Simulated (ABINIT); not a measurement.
## Beyond one shot: PtSe2 (P-3m1)

Wanted: G0W0 and self-consistent gaps of PtSe2 (P-3m1), with the cost of the cycles.

Calculated with ABINIT 10.8.3; LDA and many-body steps on it, plane waves.

**1. The structure**

The structure is trigonal, space group P-3m1 (No. 164). The conventional cell has a = 3.717 Å, b = 3.717 Å, c = 5.820 Å, α = 90.00°, β = 90.00°, γ = 120.00°. Pt has 6 Se at 2.52 Å nearest. Se has 3 Pt at 2.52 Å nearest. Farther neighbours and most contacts between anions are not listed.

The cell and positions are those that the Materials Project relaxed with its own functionals (PBE, PBE+U or r2SCAN), kept fixed. Spin-orbit coupling is left out unless a step names it.

**2. Empty states on the mesh, 3×3×2 mesh, 140 bands**

This step: ABINIT 10.8.3; DFT, LDA, plane waves, norm-conserving pseudopotentials.

The sums over transitions need many empty states on a uniform mesh; this step solves for them.

The input, run.abi:

```
acell 3*1.0 Angstrom
rprim 
  3.717306547987 0.000000000003 0.000000000000
  -1.858653273996 3.219281904210 0.000000000000
  0.000000000000 0.000000000000 5.820074020000
ntypat 2
znucl 78 34
natom 3
typat 1 2 2
xred 
  0.000000000000 0.000000000000 0.000000000000
  0.666666666667 0.333333333333 0.774611840000
  0.333333333333 0.666666666667 0.225388160000
pp_dirpath "pseudos"
pseudos "Pt.upf, Se.upf"
ecut 48
ngkpt 3 3 2
nshiftk 1
shiftk 0 0 0
kptopt 1
chksymbreak 0
iscf -2
irdden 1
istwfk *1
nband 140
nbdbuf 12
tolwfr 1e-09
nstep 60
prtvol 0
indata_prefix "in"
outdata_prefix "out"
tmpdata_prefix "tmp"
```

The run is started by

```
$ OMP_NUM_THREADS=1 mpirun -n 6 abinit run.abi > log
```

Numbers of over 12 decimals in the logs are rounded to 6 here.

The program printed:

```text
.Version 10.8.3 of ABINIT. v10.8.2 released Aug 2026.

 Symmetries : space group P-3 m 1 (#164); Bravais hP (primitive hexag.)
[... echo of the input left out ...]
== DATASET  1 ==================================================================
-   mpi_nproc: 6, omp_nthreads: 1 (-1 if OMP is not activated)

--- !DatasetInfo
iteration_state: {dtset: 1, }
dimensions: {natom: 3, nkpt: 6, mband: 140, nsppol: 1, nspinor: 1, nspden: 1, mpw: 7482, }
cutoff_energies: {ecut:  48.0, pawecutdg:  -1.0, }
[...]
2.34286    2.38800    2.46815    2.50809    2.50809    2.53800    2.53800    2.58666
   2.59369    2.59369    2.63480    2.67071    2.67071    2.67221    2.68878    2.73647
   2.73655    2.76967    2.77079    2.77664
 prteigrs : prtvol=0 or 1, do not print more k-points.

== END DATASET(S) ==============================================================
================================================================================

 -outvars: echo values of variables after computation  --------
            nband         140
             nkpt           6
          spgroup         164
 [... the other variables as echoed above ...]

 Calculation completed.
```

It took 35 s on 6 MPI ranks of Arm Neoverse V2, shared host; peak memory 0.6 GiB; 3.5 min of CPU time.

Numbers from this step:

```
gap                                                           : 0.6754 eV
k of the valence top                                          : 0, 0, 0
k of the conduction bottom                                    : 0.3333, 0.3333, 0
least direct gap                                              : 2.032 eV
k points computed                                             : 6
lowest point of the top converged band, above the valence top : 60.4547 eV
```

On this mesh the gap is 0.675 eV.

The density comes from a self-consistent run that is not shown.

**3. Screening, 3×3×2 mesh, 128 bands, screening to 106.1 eV**

The RPA dielectric matrix is built and inverted for each q.

This step: RPA screening on LDA, plane waves, norm-conserving pseudopotentials.

Edit run.abi of step 2 so:

```diff
@@ -21,10 +21,11 @@
 chksymbreak 0
-iscf -2
-irdden 1
 istwfk *1
-nband 140
-nbdbuf 12
-tolwfr 1e-09
-nstep 60
-prtvol 0
+occopt 1
+irdwfk 1
+optdriver 3
+nband 128
+ecuteps 3.9
+inclvkb 2
+awtr 1
+symchi 1
 indata_prefix "in"
```

The run is started by

```
$ OMP_NUM_THREADS=1 mpirun -n 8 abinit run.abi > log
```

The program printed:

```text
.Version 10.8.3 of ABINIT. v10.8.2 released Aug 2026.

 Symmetries : space group P-3 m 1 (#164); Bravais hP (primitive hexag.)
[... echo of the input left out ...]
== DATASET  1 ==================================================================
-   mpi_nproc: 8, omp_nthreads: 1 (-1 if OMP is not activated)

--- !DatasetInfo
iteration_state: {dtset: 1, }
dimensions: {natom: 3, nkpt: 6, mband: 128, nsppol: 1, nspinor: 1, nspden: 1, mpw: 7482, }
cutoff_energies: {ecut:  48.0, pawecutdg:  -1.0, }
electrons: {nelect:   6.60000000E+01, charge:   0.00000000E+00, occopt:   1.00000000E+00, tsmear:   1.00000000E-02, }

 SCREENING: Calculation of the susceptibility and dielectric matrices

 Based on a program developped by R.W. Godby, V. Olevano, G. Onida, and L. Reining.
 Incorporated in ABINIT by V. Olevano, G.-M. Rignanese, and M. Torrent.
.Using double precision arithmetic ; gwpc =  8

[... cell and pseudopotentials left out ...]
--------------------------------------------------------------------------------

 ==== K-mesh for the wavefunctions ====
 Number of points in the irreducible wedge :     6
[... list of points left out ...]
 Together with 12 symmetry operations and time-reversal symmetry
 yields    18 points in the full Brillouin Zone.

 ==== Q-mesh for the screening function ====
 Number of points in the irreducible wedge :     6
[... list of points left out ...]
 Together with 12 symmetry operations and time-reversal symmetry
 yields    18 points in the full Brillouin Zone.

 setmesh: FFT mesh size selected  =    25x   25x   45
          total number of points  =        28125

 vcoul_init : cutoff-mode = AUXILIARY_FUNCTION
 q-points for optical limit:   1
     1)      0.000010    0.000020    0.000030

- screening: taking advantage of time-reversal symmetry
- Maximum band index for partially occupied states nbvw = 33
- Remaining bands to be divided among processors   nbcw = 95
- Number of bands treated by each node ~11

 Number of electrons calculated from density =   66.0000; Expected =   66.0000
 average of density, n =  0.140421
 r_s =    1.1935
 omega_plasma =   36.1469 [eV]

 calculating chi0 at frequencies [eV] :
  1    0.000000E+00    0.000000E+00
  2    0.000000E+00    3.614692E+01

--------------------------------------------------------------------------------
  q-point number  1        q = ( 0.000000, 0.000000, 0.000000) [r.l.u.]
--------------------------------------------------------------------------------
[... chi0 elements left out ...]
 For q-point:  0.000010 0.000020 0.000030
  dielectric constant =  11.6130
  dielectric constant without local fields =  14.3251

  Average fulfillment of the sum rule on Im[epsilon] for q-point    1 :     41.75  [%]
[... wings left out ...]
  q-point number  2        q = ( 0.333333, 0.000000, 0.000000) [r.l.u.]
--------------------------------------------------------------------------------
[... chi0 elements left out ...]
  Average fulfillment of the sum rule on Im[epsilon] for q-point    2 :     45.17  [%]

 [... 4 further q-points ...]
```

The job ended after 20 s (8 MPI ranks; peak memory 1.9 GiB; 2.6 min of CPU time).

Numbers from this step:

```yaml
eps_infinity_with_local_fields_on_this_mesh_along_the_program_s_q_direction: 11.61
the_same_without_local_fields: 14.33
plasma_frequency: 36.15 eV
plane_waves_in_the_screening_matrix: 183
```

Local fields lower ε∞ by 19 %. On a Γ-centred mesh this coarse the value itself is usually too large, while a short band sum pulls it down.

**4. G0W0**

The self-energy is evaluated for the states that the input lists, and the levels follow from it, in one-shot runs by the linearised quasiparticle equation.

This step: G0W0 on LDA, plane waves, norm-conserving pseudopotentials.

Edit run.abi of step 3 so:

```diff
@@ -24,8 +24,21 @@
 irdwfk 1
-optdriver 3
+optdriver 4
 nband 128
+gwcalctyp 0
+ecutsigx 48
+symsigma 1
+nkptgw 4
+kptgw 
+  0.0000000000 0.0000000000 0.0000000000
+  0.3333333333 0.3333333333 0.0000000000
+  0.3333333333 0.0000000000 0.5000000000
+  0.0000000000 0.0000000000 0.5000000000
+bdgw 
+  31 35
+  32 35
+  32 35
+  32 35
 ecuteps 3.9
-inclvkb 2
-awtr 1
-symchi 1
+irdscr 1
+ppmodel 1
 indata_prefix "in"
```

The program printed:

```text
.Version 10.8.3 of ABINIT. v10.8.2 released Aug 2026.

 Symmetries : space group P-3 m 1 (#164); Bravais hP (primitive hexag.)
[... echo of the input left out ...]
== DATASET  1 ==================================================================
-   mpi_nproc: 8, omp_nthreads: 1 (-1 if OMP is not activated)

--- !DatasetInfo
iteration_state: {dtset: 1, }
dimensions: {natom: 3, nkpt: 6, mband: 128, nsppol: 1, nspinor: 1, nspden: 1, mpw: 7482, }
cutoff_energies: {ecut:  48.0, pawecutdg:  -1.0, }
electrons: {nelect:   6.60000000E+01, charge:   0.00000000E+00, occopt:   1.00000000E+00, tsmear:   1.00000000E-02, }

 SIGMA: Calculation of the GW corrections

 Based on a program developped by R.W. Godby, V. Olevano, G. Onida, and L. Reining.
 Incorporated in ABINIT by V. Olevano, G.-M. Rignanese, and M. Torrent.
.Using double precision arithmetic ; gwpc =  8

[... cell and pseudopotentials left out ...]
--------------------------------------------------------------------------------

 ==== K-mesh for the wavefunctions ====
 Number of points in the irreducible wedge :     6
[... list of points left out ...]
 Together with 12 symmetry operations and time-reversal symmetry
 yields    18 points in the full Brillouin Zone.

 ==== Q-mesh for screening function ====
 Number of points in the irreducible wedge :     6
[... list of points left out ...]
 Together with 12 symmetry operations and time-reversal symmetry
 yields    18 points in the full Brillouin Zone.

 vcoul_init : cutoff-mode = AUXILIARY_FUNCTION
 q-points for optical limit:   1
     1)      0.000010    0.000020    0.000030
 setmesh: FFT mesh size selected  =    40x   40x   72
          total number of points  =       115200

 Number of electrons calculated from density =   66.0000; Expected =   66.0000
 average of density, n =  0.140421
 r_s =    1.1935
 omega_plasma =   36.1469 [eV]

 === KS Band Gaps ===
  >>>> For spin  1
   Minimum direct gap =   2.0315 [eV], located at k-point      :   0.3333  0.0000  0.5000
   Fundamental gap    =   0.6755 [eV], Top of valence bands at :   0.0000  0.0000  0.0000
                                       Bottom of conduction at :   0.3333  0.3333  0.0000
 SIGMA fundamental parameters:
 PLASMON POLE MODEL  1
 number of plane-waves for SigmaX                 7415
 number of plane-waves for SigmaC and W            183
 number of plane-waves for wavefunctions          7415
 number of bands                                   128
 number of independent spin polarizations            1
 number of spinorial components                      1
 number of k-points in IBZ                           6
 number of q-points in IBZ                           6
 number of symmetry operations                      12
 number of k-points in BZ                           18
 number of q-points in BZ                           18
 number of frequencies for dSigma/dE                 9
 frequency step for dSigma/dE [eV]                0.25
 number of omega for Sigma on real axis              0
 max omega for Sigma on real axis  [eV]           0.00
 zcut for avoiding poles [eV]                     0.10

 EPSILON^-1 parameters (SCR file):
 dimension of the eps^-1 matrix on file            183
 dimension of the eps^-1 matrix used               183
 number of plane-waves for wavefunctions          7415
 number of bands                                   128
 number of q-points in IBZ                           6
 number of frequencies                               2
 number of real frequencies                          1
 number of imag frequencies                          1

 matrix elements of self-energy operator (all in [eV])

 Perturbative Calculation

--- !SelfEnergy_ee
iteration_state: {dtset: 1, }
kpoint     : [   0.000,    0.000,    0.000, ]
spin       : 1
KS_gap     :    2.254
QP_gap     :    3.015
Delta_QP_KS:    0.761
data: !SigmaeeData |
     Band     E0 <VxcDFT>   SigX SigC(E0)      Z dSigC/dE  Sig(E)    E-E0       E
       31   6.056 -15.562 -16.717   1.444   0.801  -0.249 -15.331   0.231   6.287
       32   6.056 -15.562 -16.717   1.444   0.801  -0.249 -15.331   0.231   6.287
       33   6.583 -15.204 -15.696   0.883   0.800  -0.250 -14.892   0.312   6.895
       34   8.837 -17.836 -13.958  -2.536   0.799  -0.251 -16.764   1.073   9.910
       35   8.837 -17.836 -13.958  -2.536   0.799  -0.251 -16.764   1.073   9.910

--- !SelfEnergy_ee
iteration_state: {dtset: 1, }
kpoint     : [   0.333,    0.333,    0.000, ]
spin       : 1
KS_gap     :    2.040
QP_gap     :    2.702
Delta_QP_KS:    0.662
data: !SigmaeeData |
     Band     E0 <VxcDFT>   SigX SigC(E0)      Z dSigC/dE  Sig(E)    E-E0       E
       32   5.219 -18.236 -21.218   3.297   0.792  -0.263 -17.987   0.249   5.467
[...]
--- !SelfEnergy_ee
iteration_state: {dtset: 1, }
kpoint     : [   0.333,    0.000,    0.500, ]
spin       : 1
KS_gap     :    2.032
QP_gap     :    2.764
Delta_QP_KS:    0.733
data: !SigmaeeData |
     Band     E0 <VxcDFT>   SigX SigC(E0)      Z dSigC/dE  Sig(E)    E-E0       E
[...]
--- !SelfEnergy_ee
iteration_state: {dtset: 1, }
kpoint     : [   0.000,    0.000,    0.500, ]
spin       : 1
KS_gap     :    3.166
QP_gap     :    4.075
Delta_QP_KS:    0.909
data: !SigmaeeData |
     Band     E0 <VxcDFT>   SigX SigC(E0)      Z dSigC/dE  Sig(E)    E-E0       E
[...]
33   5.933 -15.426 -16.601   1.442   0.800  -0.249 -15.212   0.214   6.147
       34   9.099 -18.291 -14.257  -2.625   0.797  -0.255 -17.169   1.123  10.221
       35   9.099 -18.291 -14.257  -2.625   0.797  -0.255 -17.169   1.123  10.221

== END DATASET(S) ==============================================================
================================================================================

 -outvars: echo values of variables after computation  --------
           etotal      0.0000000000E+00
            nband         128
             nkpt           6
          spgroup         164
 [... the other variables as echoed above ...]

 Calculation completed.
```

Run time: 6.8 s. Hardware: 8 MPI ranks; peak memory 1.6 GiB; 54 s of CPU time.

Numbers from this step:

```
G0W0 gap on the mesh                         : 1.274 eV
starting gap on the mesh                     : 0.6754 eV
k of the valence top                         : 0, 0, 0
k of the conduction bottom                   : 0.3333, 0.3333, 0
Z at the valence top                         : 0.8
Z at the conduction bottom                   : 0.803
least direct G0W0 gap on the computed points : 2.702 eV
```

The gap on the mesh goes from 0.68 eV to 1.27 eV, a correction of +0.60 eV.

**5. evGW0, cycle 1**

This step: evGW0 on LDA, plane waves, norm-conserving pseudopotentials.

Edit run.abi of step 4 so:

```diff
@@ -26,16 +26,20 @@
 nband 128
-gwcalctyp 0
+gwcalctyp 10
 ecutsigx 48
 symsigma 1
-nkptgw 4
+nkptgw 6
 kptgw 
   0.0000000000 0.0000000000 0.0000000000
+  0.3333333333 0.0000000000 0.0000000000
   0.3333333333 0.3333333333 0.0000000000
+  0.0000000000 0.0000000000 0.5000000000
   0.3333333333 0.0000000000 0.5000000000
-  0.0000000000 0.0000000000 0.5000000000
+  0.3333333333 0.3333333333 0.5000000000
 bdgw 
-  31 35
-  32 35
-  32 35
-  32 35
+  25 39
+  25 39
+  25 39
+  25 39
+  25 39
+  25 39
 ecuteps 3.9
```

The program printed:

```text
.Version 10.8.3 of ABINIT. v10.8.2 released Aug 2026.

 Symmetries : space group P-3 m 1 (#164); Bravais hP (primitive hexag.)
[... echo of the input left out ...]
== DATASET  1 ==================================================================
-   mpi_nproc: 8, omp_nthreads: 1 (-1 if OMP is not activated)

--- !DatasetInfo
iteration_state: {dtset: 1, }
dimensions: {natom: 3, nkpt: 6, mband: 128, nsppol: 1, nspinor: 1, nspden: 1, mpw: 7482, }
cutoff_energies: {ecut:  48.0, pawecutdg:  -1.0, }
electrons: {nelect:   6.60000000E+01, charge:   0.00000000E+00, occopt:   1.00000000E+00, tsmear:   1.00000000E-02, }

 SIGMA: Calculation of the GW corrections

 Based on a program developped by R.W. Godby, V. Olevano, G. Onida, and L. Reining.
 Incorporated in ABINIT by V. Olevano, G.-M. Rignanese, and M. Torrent.
.Using double precision arithmetic ; gwpc =  8

[... cell and pseudopotentials left out ...]
--------------------------------------------------------------------------------

 ==== K-mesh for the wavefunctions ====
 Number of points in the irreducible wedge :     6
[... list of points left out ...]
 Together with 12 symmetry operations and time-reversal symmetry
 yields    18 points in the full Brillouin Zone.

 ==== Q-mesh for screening function ====
 Number of points in the irreducible wedge :     6
[... list of points left out ...]
 Together with 12 symmetry operations and time-reversal symmetry
 yields    18 points in the full Brillouin Zone.

 vcoul_init : cutoff-mode = AUXILIARY_FUNCTION
 q-points for optical limit:   1
     1)      0.000010    0.000020    0.000030
 setmesh: FFT mesh size selected  =    40x   40x   72
          total number of points  =       115200

 Number of electrons calculated from density =   66.0000; Expected =   66.0000
[...]
KS_gap     :    2.032
QP_gap     :    2.764
Delta_QP_KS:    0.733
data: !SigmaeeData |
     Band     E_DFT   <VxcDFT>   E(N-1)  <Hhartree>   SigX  SigC[E(N-1)]    Z     dSigC/dE  Sig[E(N)]  DeltaE  E(N)_pert E(N)_diago
[...]
--- !SelfEnergy_ee
iteration_state: {dtset: 1, }
kpoint     : [   0.333,    0.333,    0.500, ]
spin       : 1
KS_gap     :    3.494
QP_gap     :    4.311
Delta_QP_KS:    0.817
data: !SigmaeeData |
     Band     E_DFT   <VxcDFT>   E(N-1)  <Hhartree>   SigX  SigC[E(N-1)]    Z     dSigC/dE  Sig[E(N)]  DeltaE  E(N)_pert E(N)_diago
[...]
38    13.553   -10.855    13.553    24.408    -5.626    -4.592     0.823    -0.215   -10.331     0.524    14.077    14.413
       39    14.146    -9.371    14.146    23.517    -4.258    -4.546     0.824    -0.213    -8.904     0.467    14.613    14.713

 New Fermi energy :        2.823334E-01 Ha ,    7.682682E+00 eV

 === QP Band Gaps ===
  >>>> For spin  1
   Minimum direct gap =   2.8595 [eV], located at k-point      :   0.3333  0.3333  0.0000
   Fundamental gap    =   1.4190 [eV], Top of valence bands at :   0.0000  0.0000  0.0000
                                       Bottom of conduction at :   0.3333  0.3333  0.0000

 writing QP data on file : out_QPS

 Convergence of QP corrections
 >>>>> For spin  1 <<<<<
.  kptgw no:  1; Maximum DeltaE = (   0.000   0.000) for band index: 11
.  kptgw no:  2; Maximum DeltaE = (   0.215   0.000) for band index: 11
.  kptgw no:  3; Maximum DeltaE = (   0.260   0.003) for band index: 11
.  kptgw no:  4; Maximum DeltaE = (   0.198   0.000) for band index: 13
.  kptgw no:  5; Maximum DeltaE = (   0.226   0.014) for band index: 11
.  kptgw no:  6; Maximum DeltaE = (   0.254   0.000) for band index: 12

== END DATASET(S) ==============================================================
================================================================================

 -outvars: echo values of variables after computation  --------
           etotal      0.0000000000E+00
            nband         128
             nkpt           6
          spgroup         164
 [... the other variables as echoed above ...]

 Calculation completed.
```

It took 27 s on 8 MPI ranks; peak memory 2.9 GiB.

Numbers from this step:

```
quasiparticle gap on the mesh                         : 1.419 eV
gap of the density functional on the mesh             : 0.6754 eV
k of the valence top                                  : 0, 0, 0
k of the conduction bottom                            : 0.3333, 0.3333, 0
Z at the valence top                                  : 0.8
Z at the conduction bottom                            : 0.803
least direct quasiparticle gap on the computed points : 2.859 eV
```

Against G0W0 in ABINIT (3×3×2 mesh, 128 bands, screening to 106.1 eV, Godby-Needs plasmon pole), the gap moves by +0.145 eV. This first cycle still uses the starting levels; it takes the full correction, at all points of the mesh, and its linearised value is 1.274 eV.

**6. evGW0, cycle 2**

The corrected levels of the last cycle go back in.

Edit run.abi of step 5 so:

```diff
@@ -47,2 +47,3 @@
 ppmodel 1
+irdqps 1
 indata_prefix "in"
```

The program printed:

```text
.Version 10.8.3 of ABINIT. v10.8.2 released Aug 2026.

 Symmetries : space group P-3 m 1 (#164); Bravais hP (primitive hexag.)
[... echo of the input left out ...]
== DATASET  1 ==================================================================
-   mpi_nproc: 8, omp_nthreads: 1 (-1 if OMP is not activated)

--- !DatasetInfo
iteration_state: {dtset: 1, }
dimensions: {natom: 3, nkpt: 6, mband: 128, nsppol: 1, nspinor: 1, nspden: 1, mpw: 7482, }
cutoff_energies: {ecut:  48.0, pawecutdg:  -1.0, }
[...]
.  kptgw no:  4; Maximum DeltaE = (   0.006   0.000) for band index: 13
.  kptgw no:  5; Maximum DeltaE = (   0.007   0.003) for band index: 11
.  kptgw no:  6; Maximum DeltaE = (   0.002   0.000) for band index: 14

== END DATASET(S) ==============================================================
================================================================================

 -outvars: echo values of variables after computation  --------
           etotal      0.0000000000E+00
            nband         128
             nkpt           6
          spgroup         164
 [... the other variables as echoed above ...]

 Calculation completed.
```

The job ended after 27 s (8 MPI ranks; peak memory 2.9 GiB).

Numbers from this step:

* quasiparticle gap on the mesh: 1.322 eV
* gap of the density functional on the mesh: 0.6754 eV
* k of the valence top: 0, 0, 0
* k of the conduction bottom: 0.3333, 0.3333, 0
* least direct quasiparticle gap on the computed points: 2.769 eV

Against the cycle before, the gap moves by −0.097 eV.

(Part 1 of 3 ends here.)

[Paths, hosts, dates, memory and timing lines, banners, echoed tables and standing remarks are left out of the program output.]

[Logs are printed without paths, hosts, clocks, repeated set-up lines and the standing remarks that a program may print on its own settings, such as how far it seeks lower states.]

[Runs of the session that timed out or met a known fault of the program may be left out.]

[Hosts, paths, dates, database ids (printed as entryN), source tags and the programs' standing remarks are cut or masked in the printed files.]

[G0W0 gaps are taken among the corrected bands and points alone; a level outside them can change the order at an edge.]

[Where the unnamed code stands beside ABINIT at settings called matched, ABINIT's density can come from a denser mesh and the files from another edition; pairs whose starting gaps differed by over 0.03 eV were left out, so agreement reads better than it is.]
